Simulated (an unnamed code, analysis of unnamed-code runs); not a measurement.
**Preparing SrMgF4 (Cmc2_1) as a host crystal**

Before any defect goes in: SrMgF4 (Cmc2_1) at rest, and how it screens a charge.

Calculated with the unnamed code; plane-wave PAW DFT, PBEsol; relaxation of the host's cell and atoms, in the first sound run; inputs show where later runs differ.

### 1. The structure

It takes space group Cmc2_1 (No. 36, orthorhombic). Conventional cell: a = 3.994 Å, b = 14.605 Å, c = 5.687 Å, α = 90.00°, β = 90.00°, γ = 90.00°. Nearest to Sr lie 9 F at 2.48 to 2.96 Å. Nearest to Mg lie 6 F at 1.97 to 2.04 Å. Nearest to F lie 1 Mg at 1.98 Å and 3 Sr at 2.50 to 2.96 Å. Nearest to F lie 2 Mg at 1.97 to 2.04 Å and 2 Sr at 2.77 Å. Nearest to F lie 1 Mg at 2.04 Å and 3 Sr at 2.48 to 2.55 Å. F has 2 Mg at 2.00 Å and 1 Sr at 2.68 Å nearest. Farther neighbours and most contacts between anions are not listed.

### 2. Host cell relaxation

Lattice and positions are set free, within the symmetry that the program keeps.

Contents of cell/input.yaml:

```yaml
crystal:
  lattice:
    - [1.996781, -7.302694, 0.0]
    - [1.996781, 7.302694, 0.0]
    - [0.0, 0.0, 5.68747]
  atoms:
    - { symbol: Sr, position: [0.342545, 0.657455, 0.044602] }
    - { symbol: Sr, position: [0.657455, 0.342545, 0.544602] }
    - { symbol: Mg, position: [0.915507, 0.084493, 0.59536] }
    - { symbol: Mg, position: [0.084493, 0.915507, 0.09536] }
    - { symbol: F, position: [0.838274, 0.161726, 0.310155] }
    - { symbol: F, position: [0.161726, 0.838274, 0.810155] }
    - { symbol: F, position: [0.03426, 0.96574, 0.430518] }
    - { symbol: F, position: [0.96574, 0.03426, 0.930518] }
    - { symbol: F, position: [0.798017, 0.201983, 0.789067] }
    - { symbol: F, position: [0.201983, 0.798017, 0.289067] }
    - { symbol: F, position: [0.416116, 0.583884, 0.613279] }
    - { symbol: F, position: [0.583884, 0.416116, 0.113279] }
basis:
  ecutwfc: 420
  xc_grid: 2
hamiltonian:
  xc: pbesol
kpoints:
  mp_grid: { grid: [7, 7, 5] }
scf:
  occupations: { method: fixed }
  max_iter: 100
relax:
  f_tol: 0.005
  max_steps: 60
  cell: {}
output:
  forces: true
  stress: true
checkpoint:
  write: "../cell.run"
  compress: false
  write_wavefunctions: false
  write_every: 100000
```

Run with:

```
dft run input.yaml --threads 12 --pin off --max-ram 56524MiB --backend cuda --events-out ev --progress --plain --runs-dir out
```

Numbers of over 12 decimals in the logs are rounded to 6 here.

What it wrote:

```text
Engine: dft, aarch64-unknown-linux-gnu
[...]
Pseudopotential: Sr, paw, valence charge 10, recommended cutoff 420 eV (normal), Sr.paw
Pseudopotential: Mg, paw, valence charge 10, recommended cutoff 420 eV (normal), Mg.paw
Pseudopotential: F, paw, valence charge 7, recommended cutoff 420 eV (normal), F.paw
Functional definition: PBEsol
[...]
Crystal: 12 atoms, lattice volume = 165.868 Å³
Basis set: ecut = 420 eV, 3253 PW (Γ), exchange–correlation on 108×108×80 points (8 copies of the dense FFT grid, shifted against one another)
Bands: 60, of which v1, the nominal top of the filled ones, is band 48 counted from 1 (47 counted from 0)
[...]
Space group: Cmc21 (ITA 36), of the structure as read, at distance tolerance 5.5e-5 Å
[...]
Crystal: 12 atoms, lattice volume = 159.158 Å³
Basis set: ecut = 420 eV, 3145 PW (Γ), exchange–correlation on 108×108×80 points (8 copies of the dense FFT grid, shifted against one another)
[...]
automatic band count: iteration 1 solves 56 bands in place of 60: the levels show a gap, and the empty bands left out lie too high to hold charge; the band table lists the bands solved (type scf.n_ext [...]
[...]
SCF 8 converged in 6 iterations: F = -17234.349970 eV  dr2 = 2.55e-11
[...]
relax step   9: F+E_penalty+E_count = -17234.35243100 eV  Δ(F+E_penalty+E_count) = -2.461e-3 eV  max|allowed force component| = 2.755e-3 eV/Å  Δτ_max = 0.0023 Å  P = +0.013 GPa  Ω = 159.496 Å³  energy [...]
[...]
SCF converged after 6 iterations
[...]
--- Stress (GPa, compression-positive) ---
       -0.001270       0.000000       0.000000
        0.000000      -0.007106      -0.000000
        0.000000      -0.000000       0.000178
  P = ⅓ Tr σ = -0.0027 GPa (-0.027 kbar)
--- Band table (eV; the first three rows and the last of 48) ---
[...]
--- Relaxed structure (8 steps of the walk, 7 accepted, 2 SCFs on fresh bases) ---
[...]
```

It took 6.3 s on 1 × NVIDIA GB200 with 12 threads of Arm Neoverse V2, shared host; peak memory 1.1 GiB; 15 s of CPU time.

Step by step:

```tsv
step	energy less that of the first step (eV)	largest force component (eV/Å)	pressure (GPa)	volume (Å³)
1	0.0000	0.1400	-3.28	165.87
3	-0.1013	0.0582	-0.20	159.99
5	-0.1033	0.0435	-0.01	160.04
7	-0.1036	0.0020	0.01	160.03
9	-0.0881	0.0028	0.01	159.50
10	-0.0862	0.0028	0.00	159.50
```

The log counts 2 steps on a newly chosen plane-wave basis, not all of them marked here; energy and pressure can jump at such steps.

```tsv
conventional cell, symmetrised	before	after	change
a (Å)	3.994	3.930	-1.6 %
b (Å)	14.605	14.482	-0.8 %
c (Å)	5.687	5.605	-1.4 %
volume (Å³/atom)	13.82	13.29	-3.8 %
```

The atoms that moved most (Å, as changes of fractional coordinates times the final cell):

```tsv
atom	dx	dy	dz	length
F12	0.000	-0.028	0.036	0.046
F11	0.000	0.028	0.036	0.046
Sr1	0.000	0.034	-0.030	0.045
Sr2	0.000	-0.034	-0.030	0.045
F7	0.000	-0.014	0.018	0.023
F8	0.000	0.014	0.018	0.023
F6	0.000	0.005	-0.011	0.012
F5	0.000	-0.005	-0.011	0.012
```

Numbers from this step:

```yaml
pressure: -0.002733 GPa
```

The relaxation ends with a largest force component of 0.0028 eV/Å and a pressure of 0.00 GPa.

### 3. Dielectric tensors of the host

The response to a uniform electric field gives the electronic dielectric tensor.

This step: plane-wave PAW DFPT, PBEsol; dielectric tensors, Born charges and zone-centre modes of the host (unnamed code).

Contents of eps/input.yaml:

```yaml
crystal:
  lattice:
    - [1.9647712072, -7.2409939701, 0.0]
    - [1.9647712072, 7.2409939701, 0.0]
    - [0.0, 0.0, 5.6054445531]
  atoms:
    - { symbol: Sr, position: [0.3402191375, 0.6597808625, 0.0392823079] }
    - { symbol: Sr, position: [0.6597808625, 0.3402191375, 0.5392823079] }
    - { symbol: Mg, position: [0.9160135903, 0.0839864097, 0.5949253748] }
    - { symbol: Mg, position: [0.0839864097, 0.9160135903, 0.0949253748] }
    - { symbol: F, position: [0.8386163867, 0.1613836133, 0.3081683211] }
    - { symbol: F, position: [0.1613836133, 0.8386163867, 0.8081683211] }
    - { symbol: F, position: [0.0352468827, 0.9647531173, 0.4336430175] }
    - { symbol: F, position: [0.9647531173, 0.0352468827, 0.9336430175] }
    - { symbol: F, position: [0.7978655077, 0.2021344923, 0.7872277711] }
    - { symbol: F, position: [0.2021344923, 0.7978655077, 0.2872277711] }
    - { symbol: F, position: [0.4141715549, 0.5858284451, 0.6197342076] }
    - { symbol: F, position: [0.5858284451, 0.4141715549, 0.1197342076] }
basis:
  ecutwfc: 420
hamiltonian:
  xc: pbesol
kpoints:
  mp_grid: { grid: [6, 6, 5] }
scf:
  occupations: { method: fixed }
  max_iter: 100
phonons:
  method: dfpt
  dielectric: true
  rigid_motions: translations
```

What it wrote:

```text
[...]
Crystal: 12 atoms, lattice volume = 159.496 Å³
Basis set: ecut = 420 eV, 3149 PW (Γ), exchange–correlation on 108×108×80 points (8 copies of the dense FFT grid, shifted against one another)
Bands: 60, of which v1, the nominal top of the filled ones, is band 48 counted from 1 (47 counted from 0)
[...]
k-points: 92 of 180 (irreducible under 1 space group operation, time reversal used)
[...]
SCF iter   1: F=—  HF=-17234.408576 eV  |F-HF|=—  |Δ(HF+E_count)|=         —  Δρ=1.41e-2  dr2=1.96e-1  ethr=1.77e-3  ⟨swp⟩=6.0  Hψ=22341  notcnv=0  defer=903
[...]
SCF iter   2: F=—  HF=-17234.350215 eV  |F-HF|=—  |Δ(HF+E_count)|=   5.84e-2  Δρ=2.30e-3  dr2=2.68e-3  ethr=2.04e-4  ⟨swp⟩=2.0  Hψ=9988  notcnv=0  defer=911
[...]
SCF iter   9: F=—  HF=-17234.350575 eV  |F-HF|=—  |Δ(HF+E_count)|=  2.58e-10  Δρ=6.88e-7  dr2=4.97e-10  ethr=1.57e-11  ⟨swp⟩=2.0  Hψ=8557  notcnv=0  defer=729
SCF iter  10: F=-17234.350575 eV  HF=-17234.350575 eV  |F-HF|=3.64e-11  |Δ(HF+E_count)|=  5.49e-10  Δρ=1.47e-7  dr2=3.10e-11  ethr=1.00e-12  ⟨swp⟩=17.2  Hψ=43636  notcnv=0
SCF 1 converged in 10 iterations: F = -17234.350575 eV  dr2 = 3.10e-11
[...]
SCF converged after 10 iterations
[...]
```

The job ended after 21 s (1 × NVIDIA GB200 with 12 threads; peak memory 3.9 GiB).

In the SCF lines HF is the Harris–Foulkes energy and dr2 the Hartree energy of the density residual, in eV; the loop may stop once dr2 is under the threshold and the program's other checks hold. Hψ counts applications of the Hamiltonian.

Electronic dielectric tensor:

```
2.24 0.00 0.00
0.00 2.16 0.00
0.00 0.00 2.21
```

Static dielectric tensor:

```
 7.57  0.00  0.00
 0.00 17.43  0.00
 0.00  0.00  8.17
```

The principal values of the electronic dielectric tensor are 2.16, 2.21 and 2.24. The principal values of the static dielectric tensor are 7.57, 8.17 and 17.43.

### 4. Primitive cell on a dense mesh

A dense mesh gives the host's converged energy, against which the supercell's sampling is tested.

This step: plane-wave PAW DFT, PBEsol; single point of the host's primitive cell on a dense mesh (unnamed code).

dense/input.yaml, as its differences from eps/input.yaml of step 3:

```diff
@@ -20,2 +20,3 @@
   ecutwfc: 420
+  xc_grid: 2
 hamiltonian:
@@ -23,9 +24,5 @@
 kpoints:
-  mp_grid: { grid: [6, 6, 5] }
+  mp_grid: { grid: [7, 7, 5] }
 scf:
-  occupations: { method: fixed }
-  max_iter: 100
-phonons:
-  method: dfpt
-  dielectric: true
-  rigid_motions: translations
+  occupations: { method: fermi_dirac, width: 0.01 }
+  max_iter: 80
```

What it wrote:

```text
[...]
Crystal: 12 atoms, lattice volume = 159.496 Å³
Basis set: ecut = 420 eV, 3149 PW (Γ), exchange–correlation on 108×108×80 points (8 copies of the dense FFT grid, shifted against one another)
Bands: 60, of which v1, the nominal top of the filled ones, is band 48 counted from 1 (47 counted from 0)
[...]
k-points: 48 of 245 (time reversal used)
[...]
SCF iter   2: F=—  HF=-17234.350147 eV  |F-HF|=—  |Δ(HF+E_count)|=   5.04e-2  Δρ=1.79e-3  dr2=1.96e-3  ethr=1.83e-4  ⟨swp⟩=2.3  Hψ=5172  notcnv=0  defer=336
[...]
SCF iter   6: F=—  HF=-17234.350596 eV  |F-HF|=—  |Δ(HF+E_count)|=   1.16e-5  Δρ=2.28e-5  dr2=7.45e-7  ethr=1.19e-8  ⟨swp⟩=2.2  Hψ=4416  notcnv=0  defer=96
SCF iter   7: F=-17234.350597 eV  HF=-17234.350597 eV  |F-HF|=1.43e-8  |Δ(HF+E_count)|=   7.88e-7  Δρ=4.62e-6  dr2=3.26e-8  ethr=1.66e-10  ⟨swp⟩=3.0  Hψ=6853  notcnv=0
SCF 1 converged in 7 iterations: F = -17234.350597 eV  dr2 = 3.26e-8
[...]
SCF converged after 7 iterations
Free energy (F): -17234.350597 eV
[...]
Fermi energy:    6.386754 eV
[...]
```

It took 2.4 s on 1 × NVIDIA GB200 with 12 threads; peak memory 1.1 GiB; 2.7 s of CPU time.

### 5. Self-consistent run

This step: plane-wave PAW DFT, PBEsol; single point of the defect-free supercell, a test of its k-points (unnamed code).

System of this step: SrMgF4 (Cmc2_1). The cell holds 216 atoms: 36 Sr, 36 Mg and 144 F. Its edges and angles: a = 11.789 Å, b = 16.816 Å, c = 15.006 Å, α = 90.0°, β = 105.2°, γ = 90.0°.

Contents of pristine.sampling/input.yaml:

```yaml
crystal:
  lattice:
    - [11.7886272435, 0.0, 0.0]
    - [0.0, 0.0, -16.8163336594]
    - [-3.9295424145, 14.4819879401, 0.0]
  atoms:
    - { symbol: Sr, position: [0.2199269542, 0.3202392307, 0.1597808625] }
    - { symbol: Sr, position: [0.1134063792, 0.153572564, 0.3402191375] }
    - { symbol: Mg, position: [0.0279954699, 0.1350248751, 0.0839864097] }
    - { symbol: Mg, position: [0.3053378634, 0.3016915417, 0.4160135903] }
    - { symbol: F, position: [0.0537945378, 0.2306105596, 0.1613836134] }
    - { symbol: F, position: [0.2795387956, 0.063943893, 0.3386163866] }
    - { symbol: F, position: [0.3215843724, 0.1887856608, 0.4647531172] }
    - { symbol: F, position: [0.0117489609, 0.0221189942, 0.0352468828] }
    - { symbol: F, position: [0.0673781641, 0.0709240763, 0.2021344924] }
    - { symbol: F, position: [0.2659551692, 0.237590743, 0.2978655077] }
    - { symbol: F, position: [0.1952761484, 0.1267552641, 0.0858284451] }
    - { symbol: F, position: [0.138057185, 0.2934219308, 0.4141715549] }
    - { symbol: Sr, position: [0.2199269542, 0.3202392307, 0.6597808625] }
    - { symbol: Sr, position: [0.1134063792, 0.153572564, 0.8402191375] }
    - { symbol: Mg, position: [0.0279954699, 0.1350248751, 0.5839864097] }
    - { symbol: Mg, position: [0.3053378634, 0.3016915417, 0.9160135903] }
    - { symbol: F, position: [0.0537945378, 0.2306105596, 0.6613836134] }
    - { symbol: F, position: [0.2795387956, 0.063943893, 0.8386163866] }
    - { symbol: F, position: [0.3215843724, 0.1887856608, 0.9647531172] }
    - { symbol: F, position: [0.0117489609, 0.0221189942, 0.5352468828] }
    - { symbol: F, position: [0.0673781641, 0.0709240763, 0.7021344924] }
    - { symbol: F, position: [0.2659551692, 0.237590743, 0.7978655077] }
    - { symbol: F, position: [0.1952761484, 0.1267552641, 0.5858284451] }
    - { symbol: F, position: [0.138057185, 0.2934219308, 0.9141715549] }
    - { symbol: Sr, position: [0.2199269542, 0.653572564, 0.1597808625] }
    - { symbol: Sr, position: [0.1134063792, 0.4869058974, 0.3402191375] }
    - { symbol: Mg, position: [0.0279954699, 0.4683582084, 0.0839864097] }
    - { symbol: Mg, position: [0.3053378634, 0.6350248751, 0.4160135903] }
    - { symbol: F, position: [0.0537945378, 0.563943893, 0.1613836134] }
    - { symbol: F, position: [0.2795387956, 0.3972772263, 0.3386163866] }
[... 180 atom lines left out ...]
    - { symbol: F, position: [0.9882510391, 0.8554523275, 0.9647531172] }
    - { symbol: F, position: [0.6784156276, 0.6887856608, 0.5352468828] }
    - { symbol: F, position: [0.7340448308, 0.737590743, 0.7021344924] }
    - { symbol: F, position: [0.9326218359, 0.9042574096, 0.7978655077] }
    - { symbol: F, position: [0.861942815, 0.7934219308, 0.5858284451] }
    - { symbol: F, position: [0.8047238516, 0.9600885975, 0.9141715549] }
basis:
  ecutwfc: 420
  xc_grid: 2
hamiltonian:
  xc: pbesol
kpoints:
  mp_grid: { grid: [1, 1, 1] }
scf:
  occupations: { method: fermi_dirac, width: 0.01 }
  max_iter: 80
```

What it wrote:

```text
[...]
Crystal: 216 atoms, lattice volume = 2870.931 Å³
Basis set: ecut = 420 eV, 56191 PW (Γ), exchange–correlation on 160×240×216 points (8 copies of the dense FFT grid, shifted against one another)
Bands: 1080, of which v1, the nominal top of the filled ones, is band 864 counted from 1 (863 counted from 0)
[...]
k-points: 1
[...]
SCF iter   2: F=—  HF=-310218.301752 eV  |F-HF|=—  |Δ(HF+E_count)|=   9.71e-1  Δρ=2.11e-3  dr2=4.03e-2  ethr=1.96e-4  ⟨swp⟩=3.0  Hψ=1872  notcnv=0  defer=212
[...]
SCF iter   6: F=—  HF=-310218.312848 eV  |F-HF|=—  |Δ(HF+E_count)|=   4.67e-3  Δρ=1.70e-5  dr2=6.74e-6  ethr=8.40e-9  ⟨swp⟩=2.0  Hψ=1552  notcnv=0  defer=133
SCF iter   7: F=-310218.312857 eV  HF=-310218.312857 eV  |F-HF|=2.32e-7  |Δ(HF+E_count)|=   8.57e-6  Δρ=4.18e-6  dr2=5.01e-7  ethr=5.79e-11  ⟨swp⟩=3.0  Hψ=2589  notcnv=0
SCF 1 converged in 7 iterations: F = -310218.312857 eV  dr2 = 5.01e-7
[...]
SCF converged after 7 iterations
Free energy (F): -310218.312857 eV
[...]
Fermi energy:    6.358138 eV
[...]
```

The job ended after 2.1 s (1 × NVIDIA GB200 with 12 threads; peak memory 1.5 GiB; 4.2 s of CPU time).

Numbers from this step:

```yaml
energy_over_dense_mesh: -9.77e-6 eV/atom
```

### 6. Defect free supercell relaxed from its symmetric sites

This cell, the one that will hold the defects, is built from the relaxed host. Its coarser k-points can move the atoms a little, so it is relaxed from the symmetric sites, as the reference for the test of stability.

This step: plane-wave PAW DFT, PBEsol; relaxation of the defect-free supercell from its symmetric sites (unnamed code).

pristine.symmetric/input.yaml, as its differences from pristine.sampling/input.yaml of step 5:

```diff
@@ -53 +53,12 @@
   max_iter: 80
+output:
+  forces: true
+relax:
+  f_tol: 0.01
+  max_steps: 60
+  escape_saddle: false
+checkpoint:
+  write: "../pristine.symmetric.run"
+  compress: false
+  write_wavefunctions: false
+  write_every: 100000
```

What it wrote:

```text
[...]
Crystal: 216 atoms, lattice volume = 2870.931 Å³
Basis set: ecut = 420 eV, 56191 PW (Γ), exchange–correlation on 160×240×216 points (8 copies of the dense FFT grid, shifted against one another)
Bands: 1080, of which v1, the nominal top of the filled ones, is band 864 counted from 1 (863 counted from 0)
[...]
SCF 1 converged in 7 iterations: F = -310218.312857 eV  dr2 = 5.11e-7
[...]
relax step   1: F+E_penalty+E_count = -310218.31285736 eV  Δ(F+E_penalty+E_count) = +0.000e0 eV  max|allowed force component| = 2.803e-3 eV/Å  Δτ_max = 0.0000 Å  (7 SCF iters, dr2 threshold 2.50e-6 eV [...]
[...]
SCF iter   1: F=—  HF=-310218.312062 eV  |F-HF|=—  |Δ(HF+E_count)|=         —  Δρ=4.38e-6  dr2=5.12e-7  ethr=2.98e-11  ⟨swp⟩=1.0  Hψ=2683  notcnv=0  defer=212
[...]
SCF iter   2: F=—  HF=-310218.312857 eV  |F-HF|=—  |Δ(HF+E_count)|=   7.95e-4  Δρ=1.96e-6  dr2=1.73e-7  ethr=2.96e-11  ⟨swp⟩=2.0  Hψ=1732  notcnv=0  defer=212
[...]
SCF 2 converged in 3 iterations: F = -310218.312857 eV  dr2 = 5.81e-8
[...]
relax step   2: F+E_penalty+E_count = -310218.31285739 eV  Δ(F+E_penalty+E_count) = -2.357e-8 eV  max|allowed force component| = 2.792e-3 eV/Å  Δτ_max = 0.0000 Å  (3 SCF iters, accepted)
SCF converged after 3 iterations
[...]
```

Run time: 3.5 s. Hardware: 1 × NVIDIA GB200 with 12 threads; peak memory 1.6 GiB; 6.5 s of CPU time.

Hardly anything moved in the relaxation; the energy changed by under 0.2 meV an atom.

### 7. Defect free supercell relaxed from displaced atoms

This step: plane-wave PAW DFT, PBEsol; relaxation of the defect-free supercell from random displacements, a test of the host's stability (unnamed code).

pristine.rattled/input.yaml, as its differences from pristine.symmetric/input.yaml of step 6:

```diff
@@ -57,6 +57,6 @@
   f_tol: 0.01
-  max_steps: 60
-  escape_saddle: false
+  max_steps: 120
+  random_displacement: { amplitude: 0.08, seed: 57 }
 checkpoint:
-  write: "../pristine.symmetric.run"
+  write: "../pristine.rattled.run"
   compress: false
```

What it wrote:

```text
[...]
Crystal: 216 atoms, lattice volume = 2870.931 Å³
Basis set: ecut = 420 eV, 56191 PW (Γ), exchange–correlation on 160×240×216 points (8 copies of the dense FFT grid, shifted against one another)
Bands: 1080, of which v1, the nominal top of the filled ones, is band 864 counted from 1 (863 counted from 0)
[...]
k-points: 1
[...]
SCF 1 converged in 7 iterations: F = -310213.349097 eV  dr2 = 1.70e-6
[...]
relax step   1: F+E_penalty+E_count = -310213.34909701 eV  Δ(F+E_penalty+E_count) = +0.000e0 eV  max|allowed force component| = 1.666e0 eV/Å  Δτ_max = 0.0000 Å  (7 SCF iters, dr2 threshold 2.50e-6 eV, [...]
[...]
SCF iter   2: F=—  HF=-310216.521736 eV  |F-HF|=—  |Δ(HF+E_count)|=    1.43e0  Δρ=6.85e-3  dr2=1.11e0  ethr=2.93e-4  ⟨swp⟩=3.0  Hψ=1415  notcnv=0  defer=212
[...]
SCF iter   7: F=-310216.183130 eV  HF=-310216.183124 eV  |F-HF|=5.66e-6  |Δ(HF+E_count)|=   3.10e-5  Δρ=1.40e-5  dr2=5.61e-6  ethr=5.79e-9  ⟨swp⟩=2.0  Hψ=3462  notcnv=0
[...]
SCF 6 converged in 3 iterations: F = -310218.312346 eV  dr2 = 6.58e-9
relax step   6: F+E_penalty+E_count = -310218.31234649 eV  Δ(F+E_penalty+E_count) = +5.763e-9 eV  max|allowed force component| = 4.238e-3 eV/Å  Δτ_max = 0.0000 Å  (3 SCF iters, accepted)
SCF converged after 3 iterations
[...]
```

Elapsed: 11 s, on 1 × NVIDIA GB200 with 12 threads; peak memory 1.6 GiB; 20 s of CPU time.

Relaxation path:

```tsv
step	energy less that of the first step (eV)	largest force component (eV/Å)
1	0.0000	1.6655
3	-4.9509	0.0540
5	-4.9632	0.0042
6	-4.9632	0.0042
```

The atoms that moved most (Å, from the sites as typed, ahead of the random displacement, the mean shift of all atoms taken out):

```tsv
atom	dx	dy	dz	length
F191	0.000	-0.016	0.006	0.017
F180	-0.001	0.014	0.008	0.016
F131	0.000	0.010	-0.012	0.016
F167	-0.001	0.012	-0.008	0.014
F23	0.000	-0.011	0.007	0.013
F20	-0.012	0.001	0.001	0.012
F60	-0.001	0.012	-0.003	0.012
F128	0.010	-0.002	-0.002	0.011
```

The relaxation ends 23 meV an atom lower than the displaced start, with a largest force component of 0.0042 eV/Å.

### 8. Summary of results

- primitive cell vectors, lengths: 7.503, 7.503, 5.605 Å
- electronic dielectric constant: principal values (2.16, 2.21, 2.24)
- static dielectric constant: principal values (7.57, 8.17, 17.43)
- gap on the k-mesh of the response run (PBEsol): 6.80 eV
- supercell relaxed in its symmetry less the displaced and relaxed one: -0.001 eV
- energy an atom at the zone centre alone less that on the dense mesh: 0.000 eV

**Reading.** Step 7: The energy fell by 4.963 eV from the randomly displaced start; against the sites as typed, F191 ends farthest off, by 0.02 Å, once the mean shift is taken out. The displaced cell ends within 0.01 eV of the symmetric one relaxed in its symmetry, so no lower structure shows in this supercell. The k-mesh can miss the band edges, so this gap is an upper bound at this level. All at zero temperature.

[Logs are printed without paths, hosts, clocks, repeated set-up lines and the standing remarks that a program may print on its own settings, such as how far it seeks lower states.]

[Hosts, paths, dates, database ids (printed as entryN), source tags and the programs' standing remarks are cut or masked in the printed files.]

[Runs of the host that timed out are not shown.]

[For some hosts the program warned that the k-mesh of the response run may be too coarse for force constants and the static dielectric constant; such warnings are not always shown.]
